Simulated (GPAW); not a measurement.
# Dielectric function and optical constants of TaC, part 2 of 2

Aim: the dielectric function of TaC, and the optical constants that follow from it. The cell comes from an older database entry, whose edges can differ from later determinations, mostly by under a per cent.

GPAW 26.7.0; DFT, PBE, plane-wave PAW (GPAW data sets), scalar-relativistic, RPA, optical limit.

So far. Step 2 (Ground state): There are states at the Fermi level within the smearing, so the occupations stay smeared and the carriers get a Drude term.

The database entry behind the starting cell differs from later determinations by our own check (0.1 to 0.3 % short, probably kX units), so it need not match the best structure at ambient conditions.

## Step 4: Dielectric function, RPA

Local fields let the induced charge screen the field inside the cell, which as a rule lowers ε, most along directions where the density is uneven.

This step: DFT, PBE, plane-wave PAW (GPAW data sets), scalar-relativistic, RPA, optical limit (GPAW 26.7.0).

df.py

```python
from gpaw.response.df import DielectricFunction

df = DielectricFunction('full.gpw', frequencies={'type': 'nonlinear', 'domega0': 0.03, 'omega2': 8},
                        ecut=50,
                        eta=0.1,
                        nbands=23,
                        rate=0.05,
                        txt='df.txt')
for direction in ['x']:
    df.get_dielectric_function(xc='RPA', direction=direction, filename=f'df_{direction}.csv')
```

On the command line:

```bash
> OMP_NUM_THREADS=1 python df.py
```

Numbers of over 12 decimals in the logs are rounded to 6 here.

Output:

```text
Using integrator: PointIntegrator
NonLinearFrequencyDescriptor(from 0.000 to 102.839 eV, 543 points)
Nonperiodic BCs:  [False False False]
Using integrator: PointIntegrator
NonLinearFrequencyDescriptor(from 0.000 to 102.839 eV, 543 points)
Nonperiodic BCs:  [False False False]
Using integrator: PointIntegrator

Calculating chi0 body with:
    Ground state adapter containing:
    Number of spins: 1
    Number of kpoints: 13824
    Number of irreducible kpoints: 413
    Number of completely occupied states: 8
    Number of partially occupied states: 11

    Linear response parametrization:
    q_c: [0.0, 0.0, 0.0]
    Number of frequency points: 543
    Planewave cutoff: 50.0
    Number of bands: 23
    Number of planewaves: 15
    Broadening (eta): 0.1

Integrating chi0 body.

Symmetries of q_c:
    Direct symmetries (Uq -> q): 48
    Indirect symmetries (TUq -> q): 0
In total 48 allowed symmetries.

413 groups of equivalent kpoints. 97.012442% reduction.

Integral kind: spectral function

Calculating chi0 optical extensions with:
    Ground state adapter containing:
    Number of spins: 1
    Number of kpoints: 13824
    Number of irreducible kpoints: 413
    Number of completely occupied states: 8
    Number of partially occupied states: 11

    Linear response parametrization:
    Number of frequency points: 543
    Planewave cutoff: 50.0
    Number of bands: 23
    Number of planewaves: 15
    Broadening (eta): 0.1
Integrating chi0 head and wings.

Symmetries of q_c:
    Direct symmetries (Uq -> q): 48
    Indirect symmetries (TUq -> q): 0
In total 48 allowed symmetries.

413 groups of equivalent kpoints. 97.012442% reduction.

Integral kind: spectral function wings

Calculating drude chi0 with:
    Number of frequency points:543
    Plasma frequency decay rate: 0.05 eV

    Ground state adapter containing:
    Number of spins: 1
    Number of kpoints: 13824
    Number of irreducible kpoints: 413
    Number of completely occupied states: 8
    Number of partially occupied states: 11

Symmetries of q_c:
    Direct symmetries (Uq -> q): 48
    Indirect symmetries (TUq -> q): 0
In total 48 allowed symmetries.

413 groups of equivalent kpoints. 97.012442% reduction.

Integral kind: intraband
Plasma frequency:
[[7.86-0.j 0.  +0.j 0.  +0.j]
 [0.  +0.j 7.86-0.j 0.  +0.j]
 [0.  +0.j 0.  +0.j 7.86-0.j]]
```

Run time: 26 s. Hardware: 1 thread of Arm Neoverse V2, shared host; peak memory 0.25 GiB.

Read-outs, printed or worked out from the files:

```
main peak of the optical conductivity above 1 eV, first axis : 8.810 eV
```

Some rows of df_x.csv (energy; Re and Im without local fields; Re and Im with them):

```text
0.000000, 24721.150393, -0.000000, 24721.113484, -0.000000
0.460735, -259.261285, 75.673937, -259.295897, 75.680624
0.943989, -56.262244, 15.485253, -56.303132, 15.481727
1.451455, -19.307426, 9.444994, -19.345952, 9.448578
1.984998, -6.998515, 8.550251, -7.041409, 8.567848
2.546682, 0.561652, 5.183226, 0.485020, 5.185793
3.138794, 4.091268, 5.296737, 4.004116, 5.273446
3.763875, 6.609550, 6.712448, 6.534929, 6.643640
4.424758, 8.034021, 13.508823, 8.165060, 13.244655
5.124608, 0.752293, 11.656629, 0.808113, 11.803041
5.866977, -0.433035, 9.040836, -0.476751, 9.134462
6.655862, 0.191726, 8.083488, 0.149068, 8.123035
7.495775, -1.528187, 7.116996, -1.583180, 7.100689
8.391833, 0.402542, 6.334677, 0.478309, 6.377247
9.349861, -2.559315, 4.808573, -2.640731, 4.979387
10.376517, -1.597559, 4.760484, -1.744999, 4.960589
11.479449, 0.078453, 4.747189, -0.235591, 4.859758
12.667487, -2.734158, 3.849410, -3.013732, 3.699277
13.950874, -1.745909, 2.017926, -1.949143, 1.810122
```

The Im ε, E ∥ x has structure finer than the step of the table below, so its rows give means over 0.25 eV, whole bins alone (the curve runs from 0.305 to 15.0 eV). Peaks (eV: height): 4.840: 15.0, 8.831: 10.00, 11.710: 5.63.

Im ε, E ∥ x against photon energy; means over each step:

photon energy (eV), Im ε, E ∥ x and a bar:
```
     0.50         69 ##############################
     0.75         25 ##########
     1.00         15 ######
     1.25         12 ####
     1.50          9 ###
     1.75          8 ###
     2.00          8 ###
     2.25          6 ##
     2.50          5 ##
     2.75          6 ##
     3.00          5 ##
     3.25          6 ##
     3.50          7 ##
     3.75          7 ##
     4.00          8 ###
     4.25         11 ####
     4.50         14 #####
     4.75         15 ######
     5.00         13 #####
     5.25         12 ####
     5.50         11 ####
     5.75         10 ####
     6.00          9 ###
     6.25          8 ###
     6.50          8 ###
     6.75          8 ###
     7.00          9 ###
     7.25          8 ###
     7.50          7 ##
     7.75          6 ##
     8.00          6 ##
     8.25          6 ##
     8.50          7 ##
     8.75          9 ###
     9.00          8 ###
     9.25          5 ##
     9.50          4 #
     9.75          4 #
    10.00          6 ##
    10.25          5 ##
    10.50          5 #
    10.75          4 #
    11.00          4 #
    11.25          4 #
    11.50          5 #
    11.75          5 ##
    12.00          5 #
    12.25          4 #
    12.50          4 #
    12.75          3 #
    13.00          3 
    13.25          3 
    13.50          2 
    13.75          2 
    14.00          2 
    14.25          2 
    14.50          2 
    14.75          2
```

The Re ε, E ∥ x by photon energy:

```
photon energy (eV)  Re ε, E ∥ x
               0.5         -220
               1.0        -48.6
               1.5        -17.4
               2.0        -6.99
               2.5       -0.293
               3.0         2.69
               3.5         5.85
               4.0         9.14
               4.5         7.08
               5.0        0.593
               5.5       -0.430
               6.0      -0.0201
               6.5        0.592
               7.0       -0.213
               7.5        -1.58
               8.0       0.0272
               8.5         1.04
               9.0        -3.81
               9.5        -2.13
              10.0       -0.906
              10.5        -1.71
              11.0        -1.24
              11.5       -0.302
              12.0        -2.03
              12.5        -2.63
              13.0        -2.59
              13.5        -2.47
              14.0        -1.89
              14.5        -1.63
```

The Im ε, E ∥ x has structure finer than the step of the table below, so its rows give means over 0.25 eV, whole bins alone (the curve runs from 0.305 to 15.0 eV). Peaks (eV: height): without local fields 4.840: 14.9, 8.831: 9.78, 11.710: 5.54; with local fields 4.840: 15.0, 8.831: 10.00, 11.710: 5.63.

The Im ε, E ∥ x by photon energy; means over each step:

| photon energy (eV) | without local fields | with local fields |
| --- | --- | --- |
| 0.50 | 69.5 | 69.5 |
| 0.75 | 25.4 | 25.4 |
| 1.00 | 14.7 | 14.7 |
| 1.25 | 11.8 | 11.8 |
| 1.50 | 9.00 | 9.00 |
| 1.75 | 8.26 | 8.27 |
| 2.00 | 8.07 | 8.09 |
| 2.25 | 5.98 | 6.01 |
| 2.50 | 5.26 | 5.26 |
| 2.75 | 5.98 | 5.98 |
| 3.00 | 5.35 | 5.34 |
| 3.25 | 5.61 | 5.58 |
| 3.50 | 6.66 | 6.60 |
| 3.75 | 6.69 | 6.63 |
| 4.00 | 8.44 | 8.31 |
| 4.25 | 11.1 | 10.9 |
| 4.50 | 13.9 | 13.7 |
| 4.75 | 14.8 | 14.8 |
| 5.00 | 13.2 | 13.3 |
| 5.25 | 11.6 | 11.8 |
| 5.50 | 10.5 | 10.6 |
| 5.75 | 9.87 | 9.97 |
| 6.00 | 8.72 | 8.81 |
| 6.25 | 8.39 | 8.44 |
| 6.50 | 8.45 | 8.49 |
| 6.75 | 8.28 | 8.32 |
| 7.00 | 8.88 | 8.91 |
| 7.25 | 8.39 | 8.42 |
| 7.50 | 7.11 | 7.10 |
| 7.75 | 6.15 | 6.15 |
| 8.00 | 6.09 | 6.08 |
| 8.25 | 6.40 | 6.42 |
| 8.50 | 6.90 | 6.96 |
| 8.75 | 9.24 | 9.40 |
| 9.00 | 7.48 | 7.73 |
| 9.25 | 5.09 | 5.27 |
| 9.50 | 4.26 | 4.41 |
| 9.75 | 4.25 | 4.40 |
| 10.00 | 5.33 | 5.51 |
| 10.25 | 5.00 | 5.20 |
| 10.50 | 4.56 | 4.76 |
| 10.75 | 4.07 | 4.26 |
| 11.00 | 3.81 | 3.98 |
| 11.25 | 3.84 | 3.97 |
| 11.50 | 4.82 | 4.93 |
| 11.75 | 5.35 | 5.42 |
| 12.00 | 4.92 | 4.86 |
| 12.25 | 4.61 | 4.48 |
| 12.50 | 4.08 | 3.93 |
| 12.75 | 3.52 | 3.35 |
| 13.00 | 2.99 | 2.81 |
| 13.25 | 2.83 | 2.64 |
| 13.50 | 2.59 | 2.40 |
| 13.75 | 2.15 | 1.97 |
| 14.00 | 2.06 | 1.82 |
| 14.25 | 2.08 | 1.81 |
| 14.50 | 2.05 | 1.76 |
| 14.75 | 2.03 | 1.74 |

The reflectivity at normal incidence, E ∥ x has structure finer than the step of the table below, so its rows give means over 0.5 eV, whole bins alone (the curve runs from 0.305 to 15.0 eV). Peaks (eV: height): 4.93: 46.6, 7.38: 43.3, 9.09: 51.9, 10.74: 41.2, 13.69: 54.2.

The reflectivity at normal incidence, E ∥ x by photon energy; means over each step:

| photon energy (eV) | reflectivity at normal incidence, E ∥ x (%) |
| --- | --- |
| 1.0 | 91.8 |
| 1.5 | 80.4 |
| 2.0 | 61.2 |
| 2.5 | 36.4 |
| 3.0 | 26.2 |
| 3.5 | 28.4 |
| 4.0 | 33.6 |
| 4.5 | 41.7 |
| 5.0 | 45.1 |
| 5.5 | 43.3 |
| 6.0 | 40.6 |
| 6.5 | 38.3 |
| 7.0 | 40.3 |
| 7.5 | 41.4 |
| 8.0 | 34.8 |
| 8.5 | 34.9 |
| 9.0 | 49.2 |
| 9.5 | 42.1 |
| 10.0 | 36.4 |
| 10.5 | 40.4 |
| 11.0 | 36.7 |
| 11.5 | 33.9 |
| 12.0 | 43.3 |
| 12.5 | 48.7 |
| 13.0 | 51.4 |
| 13.5 | 52.2 |
| 14.0 | 50.5 |
| 14.5 | 46.8 |

The loss function −Im 1/ε at q → 0, E ∥ x has structure finer than the step of the table below, so its rows give means over 0.5 eV, whole bins alone (the curve runs from 0.305 to 15.0 eV). Peaks (eV: height): 2.51: 0.200, 7.91: 0.170, 9.75: 0.226, 11.25: 0.247.

The loss function −Im 1/ε at q → 0, E ∥ x by energy loss; means over each step:

```csv
energy loss (eV),"loss function −Im 1/ε at q → 0, E ∥ x"
1.0,0.00638
1.5,0.0265
2.0,0.0771
2.5,0.166
3.0,0.141
3.5,0.0865
4.0,0.0602
4.5,0.0576
5.0,0.0746
5.5,0.0924
6.0,0.112
6.5,0.119
7.0,0.114
7.5,0.136
8.0,0.162
8.5,0.137
9.0,0.111
9.5,0.186
10.0,0.185
10.5,0.185
11.0,0.227
11.5,0.205
12.0,0.169
12.5,0.168
13.0,0.188
13.5,0.205
14.0,0.257
14.5,0.302
```

Optical constants at common wavelengths, from n + ik = √ε:

```
wavelength (nm)     n      k  R (%)     1/α
            800  1.04  4.044   79.7   16 nm
            633  1.45  3.021   61.7   17 nm
            450  1.96  1.540   29.6   23 nm
            405  2.17  1.186   24.2   27 nm
            365  2.66  1.170   27.9   25 nm
            308  3.31  1.339   35.0   18 nm
            193  2.12  1.961   37.6  7.8 nm
```

In reflection the computed colour is yellow: x = 0.376, y = 0.382, luminous reflectivity 51 %.

## Step 5: Results

| Quantity | Value |
| --- | --- |
| main peak of the optical conductivity above 1 eV, first axis | 8.81 eV |

**Reading.** At this level (PBE, RPA) TaC is a metal; it reflects 52 % at 550 nm. In reflection the computed colour is yellow: x = 0.376, y = 0.382, luminous reflectivity 51 %. The carriers' damping of 0.05 eV is typed, not computed; it shapes the response at the lowest energies. Spin-orbit coupling is left out although heavy atoms are present. The sum runs over mesh points, so small or evenly spaced maxima can still be ripples of the mesh. In this version of GPAW the matrix elements of the optical limit are incomplete, which can lower ε − 1 by up to a tenth where first-row anions or d states rule, and shift it by more in d metals. GPAW's carrier term has the form −ωp²/(ω + i·rate)², which damps like twice the rate and fails at low energy, so the curves leave the lowest energies out.

[Machine, clock and banner lines and Python warnings are left out of the logs.]

[Logs are printed without paths, hosts, clocks, repeated set-up lines and the standing remarks that a program may print on its own settings, such as how far it seeks lower states.]

[Hosts, paths, dates, database ids (printed as entryN), source tags and the programs' standing remarks are cut or masked in the printed files.]
